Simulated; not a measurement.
**Ionisation potential and electron affinity of ReS2 (layers cut from the bulk crystal)**

How far do hybrids and GW move each band edge of ReS2 (layers cut from the bulk crystal) on an absolute scale?

Method: density functionals and G0W0, plane waves, PAW, Coulomb interaction cut off across the vacuum.

## Step 1: The structure

The cell holds 12 atoms: 8 S and 4 Re. Its edges and angles: a = 6.358 Å, b = 6.460 Å, c = 30.200 Å, α = 90.0°, β = 90.0°, γ = 61.2°. It derives from ReS2. Vacuum lies along c.

The structure was relaxed with PBE-D3(BJ). In the band run's own cell and settings the largest force is 0.10 eV/Å. The runs that relaxed it are not among those shown. Spin-orbit coupling is left out unless a step names it. The Coulomb interaction is cut off across the vacuum.

## Step 2: PBE, 3×3×1 mesh

The cheap functional maps the bands first; the places of the edges decide which points the dearer methods must see.

This step: DFT, PBE, plane waves, PAW; PAW set soft_1.

input.yaml

```yaml
crystal:
  lattice:
    - [6.357665358, -0.0033767566, 0.0]
    - [3.1190911668, 5.6574047747, 0.0]
    - [0.0, 0.0, 30.2]
  atoms:
    - { symbol: S, position: [0.3582683423, 0.7692635597, 0.4419683551] }
    - { symbol: S, position: [0.8957908131, 0.7245980455, 0.4478436951] }
    - { symbol: S, position: [0.8586218764, 0.263152861, 0.4549781109] }
    - { symbol: S, position: [0.395811389, 0.2329638561, 0.4604979268] }
    - { symbol: Re, position: [0.6518401096, 0.6405335474, 0.4982297783] }
    - { symbol: Re, position: [0.2240202838, 0.6145324422, 0.4995560248] }
    - { symbol: Re, position: [0.2011098174, 0.042763961, 0.5004439227] }
    - { symbol: Re, position: [0.7732895946, 0.0167629048, 0.5017704558] }
    - { symbol: S, position: [0.0293191229, 0.4243345861, 0.5395020861] }
    - { symbol: S, position: [0.5665070909, 0.3941453228, 0.5450222655] }
    - { symbol: S, position: [0.5293389274, 0.9327025765, 0.552156292] }
    - { symbol: S, position: [0.0668624227, 0.8880363369, 0.5580316449] }
  periodic: [true, true, false]
kpoints:
  mp_grid: { grid: [3, 3, 1] }
  band_path:
    path:
      - [0, 0, 0]
      - [0.5, 0, 0]
      - [0.6666666666667, 0.3333333333333, 0]
      - [0, 0, 0]
    npoints: 10
hamiltonian:
  xc: pbe
  pseudopotentials: { kind: paw, paw: { folder: soft_1 } }
scf:
  occupations: { method: fermi_dirac, width: 0.02 }
  n_extra_bands: 8
output:
  eigenvalues: true
  forces: true
  stress: true
  write_density: true
  write_potential: true
  elf: true
  volumetric_format: npy
```

On the command line:

```bash
dft run input.yaml --threads 3 --pin off --max-ram 92160MiB --backend cuda --events-out ev --progress --plain --runs-dir out --devices 1 --max-vram 13GiB
```

Numbers of over 12 decimals in the logs are rounded to 6 here.

What it wrote:

```text
Warning: the atoms were moved onto the symmetric positions of the space group found under crystal.symmetry.tolerance 1.0e-5 (fractional; no operation is sought that the atoms, as they stand in a round, miss by more than twice it, and no atom is moved by as much as it), and the run uses the moved positions. Before a round's move an operation carried an atom to 1.45e-5 Å from where it should land, the largest such dist [...]
scf.n_extra_bands = 8 over 54 filled bands (N_el = 108.0): the run solves 62 bands
GPUs: using 1 of 1 available (devices: 1).
Engine: dft, x86_64-unknown-linux-gnu
Pseudopotentials: kind: paw
Pseudopotential: S, paw, valence charge 6, recommended cutoff 420 eV (normal), soft_1/S.paw
Pseudopotential: Re, paw, valence charge 15, recommended cutoff 420 eV (normal), soft_1/Re.paw
Functional definition: PBE
  parameter kappa = 0.804
  parameter beta = 0.066725
  exchange = pbe_x(kappa = kappa, mu = beta*pi^2/3)
  correlation = pbe_c(beta = beta)
device memory: the entry about to start is reckoned to put 7.2 GiB on a device that reports 36.4 GiB free (of which the cap on the GPU budget leaves the run 13.0 GiB)
GPU FFT provider: cuFFT
GPU libraries: cuBLAS 13.8.2, cuFFT 12.4.0, cuSOLVER 12.3.4
Crystal: 12 atoms, lattice volume = 1086.548 Å³
Basis set: ecut = 420 eV, 21233 PW (Γ), exchange–correlation on 90×90×432 points (8 copies of the dense FFT grid, shifted against one another)
Bands: 62, of which v1, the nominal top of the filled ones, is band 54 counted from 1 (53 counted from 0)
Symmetry: 2 space group operations
Space group: P-1 (ITA 2), of the structure as read, at distance tolerance 1.0e-4 Å
k-points: 5 of 9
Non-local potential: S, projectors of the file, l = 0: 2, l = 1: 2, l = 2: 1
Non-local potential: Re, projectors of the file, l = 0: 3, l = 1: 2, l = 2: 2, l = 3: 1
PAW form: soft (Blöchl's): semilocal exchange-correlation on the pseudo side does not see the compensation charge
PAW one-centre angular grid: S, 110 points (default); XC on 64 Gauss nodes
PAW one-centre angular grid: Re, 590 points (default); XC on 64 Gauss nodes
Initial density: superposition of atomic densities (neutral atoms: chi_scale 0, normalization atom)
Initial wavefunctions: pseudopotential atomic-orbital guess
GPU buffer pool allocated for 437400 grid points (all kernels)
GPU transforms: local potential and band sums: pruned to the plane-wave sphere, on 45×45×216
Functional: x = pbe(κ = 0.804, μ = 0.219515), c = pbe(β = 0.066725)
SCF iter   1: F=—  HF=-50701.990444 eV  |F-HF|=—  |Δ(HF+E_count)|=         —  Δρ=2.10e-2  dr2=4.71e0  ethr=3.10e-3  ⟨swp⟩=14.6  Hψ=2203  notcnv=0
preconditioner: auto → Resta (q_TF=auto, 1.857 Å⁻¹)  ε∞=2.6  [insulator: Δε(μ)=1.516 eV  Ē_g=7.861 eV  σ=0.020 eV  W_gap=1.00  n_scr=106 (ndim 8)  ℏωp=9.8 eV  f_vac=0.768  D(μ)=0.00/eV (n_scr^D=0)  ε∞_Penn≈2.6  vacuum switching on, ρ_ref=4.5e-3 e/Å³]
SCF iter   2: F=—  HF=-50700.800689 eV  |F-HF|=—  |Δ(HF+E_count)|=    1.19e0  Δρ=9.27e-3  dr2=1.18e0  ethr=3.10e-3  ⟨swp⟩=3.6  Hψ=788  notcnv=0  defer=11
SCF iter   3: F=—  HF=-50700.733183 eV  |F-HF|=—  |Δ(HF+E_count)|=   6.75e-2  Δρ=6.76e-3  dr2=8.10e-1  ethr=1.10e-3  ⟨swp⟩=4.6  Hψ=638  notcnv=0  defer=11
SCF iter   4: F=—  HF=-50700.634561 eV  |F-HF|=—  |Δ(HF+E_count)|=   9.86e-2  Δρ=2.33e-3  dr2=7.42e-2  ethr=7.50e-4  ⟨swp⟩=4.4  Hψ=724  notcnv=0  defer=11
SCF iter   5: F=—  HF=-50700.644129 eV  |F-HF|=—  |Δ(HF+E_count)|=   9.57e-3  Δρ=2.33e-3  dr2=1.55e-1  ethr=6.87e-5  ⟨swp⟩=5.4  Hψ=843  notcnv=0  defer=11
SCF iter   6: F=—  HF=-50700.627701 eV  |F-HF|=—  |Δ(HF+E_count)|=   1.64e-2  Δρ=3.02e-4  dr2=1.51e-3  ethr=6.87e-5  ⟨swp⟩=3.4  Hψ=513  notcnv=0  defer=11
SCF iter   7: F=—  HF=-50700.627202 eV  |F-HF|=—  |Δ(HF+E_count)|=   4.99e-4  Δρ=1.27e-4  dr2=2.01e-4  ethr=1.40e-6  ⟨swp⟩=4.0  Hψ=805  notcnv=0  defer=11
SCF iter   8: F=—  HF=-50700.627307 eV  |F-HF|=—  |Δ(HF+E_count)|=   1.05e-4  Δρ=5.01e-5  dr2=2.81e-5  ethr=1.87e-7  ⟨swp⟩=3.2  Hψ=715  notcnv=0  defer=11
SCF iter   9: F=—  HF=-50700.627646 eV  |F-HF|=—  |Δ(HF+E_count)|=   3.39e-4  Δρ=1.29e-5  dr2=2.52e-6  ethr=2.60e-8  ⟨swp⟩=3.2  Hψ=684  notcnv=0  defer=11
SCF iter  10: F=—  HF=-50700.627646 eV  |F-HF|=—  |Δ(HF+E_count)|=   6.68e-8  Δρ=3.38e-6  dr2=1.77e-7  ethr=2.34e-9  ⟨swp⟩=3.4  Hψ=761  notcnv=0  defer=11
SCF iter  11: F=-50700.627646 eV  HF=-50700.627646 eV  |F-HF|=7.49e-10  |Δ(HF+E_count)|=   7.07e-9  Δρ=1.09e-6  dr2=1.73e-8  ethr=9.26e-11  ⟨swp⟩=33.0  Hψ=4188  notcnv=0
SCF 1 converged in 11 iterations: F = -50700.627646 eV  dr2 = 1.73e-8
[...]
device memory: the entry about to start is reckoned to put 5.3 GiB on a device that reports 37.1 GiB free (of which the cap on the GPU budget leaves the run 13.0 GiB)
NSCF: frozen V_eff on 31 k-points
SCF converged after 11 iterations
Free energy (F): -50700.627646 eV
Harris-Foulkes:  -50700.627646 eV  (|F-HF|=7.49e-10)
Internal energy: -50700.627646 eV  (E = F + TS)
E sigma→0 (E₀):  -50700.627646 eV
Fermi energy:    -5.059534 eV
--- Per-component energies (eV) ---
  E_band       = -2670.135573
  E_kinetic    = 2939.516039
  E_local      = -189806.027069  (includes V_loc(G=0)·N_el)
  E_nonlocal   = 597.203679
  E_hartree    = 93051.101971
  E_xc         = -2136.671543
  E_vxc        = -1821.200883  (∫ρ·V_xc dr)
  E_paw        = -39686.110007  (= ΣΔE_a)
  E_vpaw       = -681.803593  (= ΣTr[D̂ρ^β])
  E_aug_tail   = 0.000216  (compensation charges beyond the density's cutoff)
  E_ewald      = 84340.359068
  E_smearing   = -0.000000  (= −TS)
  E_closure    = 0.000000  (closes the sum)
  Σ components = -50700.627646   (vs F -50700.627646, Δ=0.00e0)
--- Forces (eV/Å), atoms counted from 1 ---
  atom   1  S     -0.00709560     0.01302742    -0.10365551
  atom   2  S      0.00602914     0.00090204    -0.09840331
  atom   3  S     -0.00367296     0.00557942    -0.08299996
  atom   4  S      0.00273417    -0.00496759    -0.07017251
  atom   5  Re     0.00053062    -0.00995945    -0.01328009
  atom   6  Re     0.00394025     0.00026998    -0.00133581
  atom   7  Re    -0.00394025    -0.00026998     0.00133581
  atom   8  Re    -0.00053062     0.00995945     0.01328009
  atom   9  S     -0.00273417     0.00496759     0.07017251
  atom  10  S      0.00367296    -0.00557942     0.08299996
  atom  11  S     -0.00602914    -0.00090204     0.09840331
  atom  12  S      0.00709560    -0.01302742     0.10365551
  max |Σ_I F_I| component: 1.73e-18 eV/Å
--- 2D stress c σ (N/m, compression-positive) ---
        1.602069      -0.006004       0.000000
       -0.006004       1.603199       0.000000
        0.000000       0.000000       0.000000
  P = ½ c Tr σ = 1.6026 N/m
--- Band table (eV; the first three rows and the last of 5) ---
  k-point 0: bands = [... 50 lower, -6.2318, -6.2065, -6.0565, -5.7954, -4.3257, -3.7289, -3.6283, -3.4997, ... 4 higher]
  k-point 1: bands = [... 50 lower, -6.5603, -6.3438, -5.9790, -5.8577, -4.0896, -3.7249, -3.6326, -3.5540, ... 4 higher]
  k-point 2: bands = [... 50 lower, -6.4504, -6.3952, -6.3248, -5.8932, -4.0516, -3.7195, -3.6160, -3.5358, ... 4 higher]
  k-point 4: bands = [... 50 lower, -6.5768, -6.4013, -6.2458, -6.1252, -4.0629, -3.9645, -3.6947, -3.4952, ... 4 higher]
```

The job ended after 10 s (1 × NVIDIA H100 80GB HBM3 (shared by 6 runs) with 3 threads of AMD EPYC 7R13 (Zen 3), shared host; peak memory 1.3 GiB; 11 s of CPU time).

Reading the cycles: dr2 is the Hartree energy of the density residual (eV), the measure of convergence; HF is the Harris–Foulkes estimate of the energy, which meets the free energy F at convergence.

Numbers from this step:

```
filled bands                    : 54
gap                             : 1.450 eV
valence top at                  : k = (0.133, 0.067, 0.000)
conduction bottom at            : Γ
least direct gap                : 1.470 eV
cell height                     : 30.2 Å
thickness between outer atoms   : 3.505 Å
ionisation potential (top face) : 5.776 eV
electron affinity (top face)    : 4.326 eV
```

The gap is indirect, with the least direct gap 0.020 eV higher.

The planar mean of the electrostatic potential energy by height above the sheet's middle:

```
height above the sheet's middle (Å)  planar mean of the electrostatic potential energy (eV)
                               -5.0                                                -0.00124
                               -4.5                                                -0.00534
                               -4.0                                                 -0.0238
                               -3.5                                                  -0.106
                               -3.0                                                  -0.512
                               -2.5                                                   -2.47
                               -2.0                                                   -8.54
                               -1.5                                                   -13.4
                               -1.0                                                   -13.3
                               -0.5                                                   -18.7
                                0.0                                                   -24.0
                                0.5                                                   -18.7
                                1.0                                                   -13.3
                                1.5                                                   -13.4
                                2.0                                                   -8.54
                                2.5                                                   -2.47
                                3.0                                                  -0.512
                                3.5                                                  -0.106
                                4.0                                                 -0.0238
                                4.5                                                -0.00534
                                5.0                                                -0.00124
```

## Step 3: r2SCAN, 6×6×1 mesh

The meta-GGA depends on the orbitals through the kinetic-energy density, which usually opens the gap somewhat.

This step: DFT, r2SCAN, plane waves, PAW; PAW set soft_1.

input.yaml, as its differences from that of step 2:

```diff
@@ -20,15 +20,15 @@
 kpoints:
-  mp_grid: { grid: [3, 3, 1] }
+  mp_grid: { grid: [6, 6, 1] }
   band_path:
     path:
-      - [0, 0, 0]
-      - [0.5, 0, 0]
-      - [0.6666666666667, 0.3333333333333, 0]
-      - [0, 0, 0]
-    npoints: 10
+      - [0.0, 0.0, 0.0]
+      - [0.5, 0.0, 0.0]
+      - [0.6666666667, 0.3333333333, 0.0]
+      - [0.1333333333, 0.0666666667, 0.0]
+    npoints: 1
 hamiltonian:
-  xc: pbe
+  xc: r2scan
   pseudopotentials: { kind: paw, paw: { folder: soft_1 } }
 scf:
-  occupations: { method: fermi_dirac, width: 0.02 }
+  occupations: { method: fixed }
   n_extra_bands: 8
@@ -38,5 +38 @@
   stress: true
-  write_density: true
-  write_potential: true
-  elf: true
-  volumetric_format: npy
```

What it wrote:

```text
[...]
GPUs: using 1 of 1 available (devices: 1).
[...]
GPU FFT provider: cuFFT
GPU libraries: cuBLAS 13.8.2, cuFFT 12.4.0, cuSOLVER 12.3.4
Crystal: 12 atoms, lattice volume = 1086.548 Å³
Basis set: ecut = 500 eV, 27579 PW (Γ), exchange–correlation on 192×192×900 points (64 copies of the dense FFT grid, shifted against one another)
Bands: 62, of which v1, the nominal top of the filled ones, is band 54 counted from 1 (53 counted from 0)
Symmetry: 2 space group operations
[...]
k-points: 20 of 36
[...]
GPU buffer pool allocated for 518400 grid points (all kernels)
[...]
SCF iter   1: F=—  HF=-50782.071681 eV  |F-HF|=—  |Δ(HF+E_count)|=         —  Δρ=1.99e-2  dr2=3.96e0  dr2_τ=3.68e-1  ethr=3.10e-3  ⟨swp⟩=7.0  Hψ=7385  notcnv=0  defer=103
[...]
atom   7  Re    -0.13173807    -0.23456887    -0.02880983
  atom   8  Re     0.15509428    -0.12404796    -0.05759839
  atom   9  S      0.01543211     0.00935772    -0.05130527
  atom  10  S     -0.01818473     0.13210603    -0.11613473
  atom  11  S      0.00561648    -0.11487679    -0.22166479
  atom  12  S     -0.01380481     0.01167117    -0.26295785
  max |Σ_I F_I| component: 2.08e-17 eV/Å
--- 2D stress c σ (N/m, compression-positive) ---
        0.313406       0.028004       0.000000
        0.028004       0.144997       0.000000
        0.000000       0.000000       0.000000
  P = ½ c Tr σ = 0.2292 N/m
--- Band table (eV; the first three rows and the last of 20) ---
  k-point 0: bands = [... 50 lower, -6.4970, -6.4501, -6.3253, -6.0204, -4.4326, -3.8221, -3.7378, -3.6048, ... 4 higher]
  k-point 1: bands = [... 50 lower, -6.7134, -6.6082, -6.1608, -6.0989, -4.3198, -3.8170, -3.7320, -3.4888, ... 4 higher]
  k-point 2: bands = [... 50 lower, -6.8268, -6.5877, -6.2215, -6.1063, -4.1771, -3.8310, -3.7215, -3.6252, ... 4 higher]
  k-point 19: bands = [... 50 lower, -6.6189, -6.5992, -6.5191, -6.3583, -4.1566, -3.9334, -3.8756, -3.6912, ... 4 higher]
[key lines of the parts left out:]
SCF converged after 11 iterations
Free energy (F): -50781.944116 eV
Fermi energy:    -6.009130 eV
```

It took 17 s on 1 × NVIDIA H100 80GB HBM3 (shared by 6 runs) with 3 threads; peak memory 2.5 GiB; 20 s of CPU time.

Numbers from this step:

| Property | Result |
| --- | --- |
| gap | 1.573 eV |
| valence top at | k = (0.133, 0.067, 0.000) |
| conduction bottom at | Γ |
| least direct gap | 1.588 eV |
| cell height | 30.2 Å |
| thickness between outer atoms | 3.505 Å |
| ionisation potential (top face) | 6.005 eV |
| electron affinity (top face) | 4.433 eV |

The gap stands +0.12 eV against PBE.

## Step 4: HSE06, 3×3×1 mesh

HSE06 mixes in a quarter of exact exchange at short range. Exchange couples all pairs of k points, which makes a full band path dear, so levels are read on the mesh and at chosen points.

This step: DFT, HSE06, plane waves, PAW; PAW set soft_1.

input.yaml, as its differences from that of step 3:

```diff
@@ -20,3 +20,3 @@
 kpoints:
-  mp_grid: { grid: [6, 6, 1] }
+  mp_grid: { grid: [3, 3, 1] }
   band_path:
@@ -29,3 +29,3 @@
 hamiltonian:
-  xc: r2scan
+  xc: hse06
   pseudopotentials: { kind: paw, paw: { folder: soft_1 } }
@@ -34,5 +34,4 @@
   n_extra_bands: 8
+  convergence: { dr2_threshold: 1.0e-10 }
 output:
   eigenvalues: true
-  forces: true
-  stress: true
```

What it wrote:

```text
[...]
GPUs: using 1 of 1 available (devices: 1).
[...]
davidson cushion auto → on  (no smearing: the cushion is to keep the highest requested band from converging to the state above it; pin scf.eigensolver.cushion to override)
[...]
GPU FFT provider: cuFFT
GPU libraries: cuBLAS 13.8.2, cuFFT 12.4.0, cuSOLVER 12.3.4
Crystal: 12 atoms, lattice volume = 1086.548 Å³
Basis set: ecut = 420 eV, 21233 PW (Γ)
[...]
k-point 0: bands = [... 50 lower, -6.8481, -6.7750, -6.6533, -6.3409, -4.2503, -3.5569, -3.4606, -3.3210, ... 4 higher]
  k-point 1: bands = [... 50 lower, -7.2036, -6.9589, -6.5656, -6.4284, -3.9698, -3.5830, -3.4508, -3.3349, ... 4 higher]
  k-point 2: bands = [... 50 lower, -7.0765, -7.0288, -6.9427, -6.4792, -3.9075, -3.5466, -3.4621, -3.3511, ... 4 higher]
  k-point 4: bands = [... 50 lower, -7.2359, -7.0116, -6.8683, -6.7454, -3.9491, -3.7927, -3.5189, -3.2766, ... 4 higher]
  the weakly bound empty levels are not read free of the cell's end (exact_exchange)
[key lines of the parts left out:]
Free energy (F): -50709.207874 eV
Fermi energy:    -6.340905 eV
```

The job ended after 61 s (1 × NVIDIA H100 80GB HBM3 (shared by 6 runs) with 3 threads; peak memory 2.4 GiB).

Numbers from this step:

| Quantity | Value |
| --- | --- |
| gap | 2.081 eV |
| valence top at | k = (0.133, 0.067, 0.000) |
| conduction bottom at | Γ |
| least direct gap | 2.091 eV |
| ionisation potential (top face) | 6.331 eV |
| electron affinity (top face) | 4.250 eV |

The gap stands +0.63 eV against PBE.

## Step 5: PBE0, 3×3×1 mesh

PBE0 keeps its quarter of exact exchange at all distances, which suits crystals with ε∞ near 4 best.

This step: DFT, PBE0, plane waves, PAW; PAW set soft_1.

input.yaml, as its differences from that of step 4:

```diff
@@ -29,3 +29,3 @@
 hamiltonian:
-  xc: hse06
+  xc: pbe0
   pseudopotentials: { kind: paw, paw: { folder: soft_1 } }
@@ -34,3 +34,2 @@
   n_extra_bands: 8
-  convergence: { dr2_threshold: 1.0e-10 }
 output:
```

What it wrote:

```text
[...]
GPUs: using 1 of 1 available (devices: 1).
[...]
GPU FFT provider: cuFFT
GPU libraries: cuBLAS 13.8.2, cuFFT 12.4.0, cuSOLVER 12.3.4
Crystal: 12 atoms, lattice volume = 1086.548 Å³
Basis set: ecut = 420 eV, 21233 PW (Γ)
Bands: 62, of which v1, the nominal top of the filled ones, is band 54 counted from 1 (53 counted from 0)
Symmetry: 2 space group operations
[...]
k-points: 5 of 9
[...]
k-point 0: bands = [... 50 lower, -7.2219, -7.1380, -7.0203, -6.6992, -3.9186, -3.2094, -3.1018, -2.9649, ... 4 higher]
  k-point 1: bands = [... 50 lower, -7.5814, -7.3348, -6.9342, -6.7922, -3.6267, -3.2327, -3.0911, -2.9757, ... 4 higher]
  k-point 2: bands = [... 50 lower, -7.4521, -7.4069, -7.3159, -6.8451, -3.5603, -3.1939, -3.1056, -2.9945, ... 4 higher]
  k-point 4: bands = [... 50 lower, -7.6165, -7.3844, -7.2436, -7.1196, -3.6028, -3.4379, -3.1648, -2.9172, ... 4 higher]
  the weakly bound empty levels are not read free of the cell's end (exact_exchange)
[key lines of the parts left out:]
Free energy (F): -50700.495461 eV
Fermi energy:    -6.699169 eV
```

It took 58 s on 1 × NVIDIA H100 80GB HBM3 (shared by 6 runs) with 3 threads; peak memory 2.4 GiB.

Numbers from this step:

```
gap                             : 2.767 eV
valence top at                  : k = (0.133, 0.067, 0.000)
conduction bottom at            : Γ
least direct gap                : 2.781 eV
ionisation potential (top face) : 6.685 eV
electron affinity (top face)    : 3.919 eV
```

The gap stands +1.32 eV against PBE.

[end of part 1 of 2]

[Paths, hosts, dates, memory and timing lines, banners, echoed tables and standing remarks are left out of the program output.]

[Logs are printed without paths, hosts, clocks, repeated set-up lines and the standing remarks that a program may print on its own settings, such as how far it seeks lower states.]

[Runs of the session that timed out or met a known fault of the program may be left out.]

[Cells called generated may have been cut or substituted from an entry of the Crystallography Open Database or the Materials Project.]

[Hosts, paths, dates, database ids (printed as entryN), source tags and the programs' standing remarks are cut or masked in the printed files.]
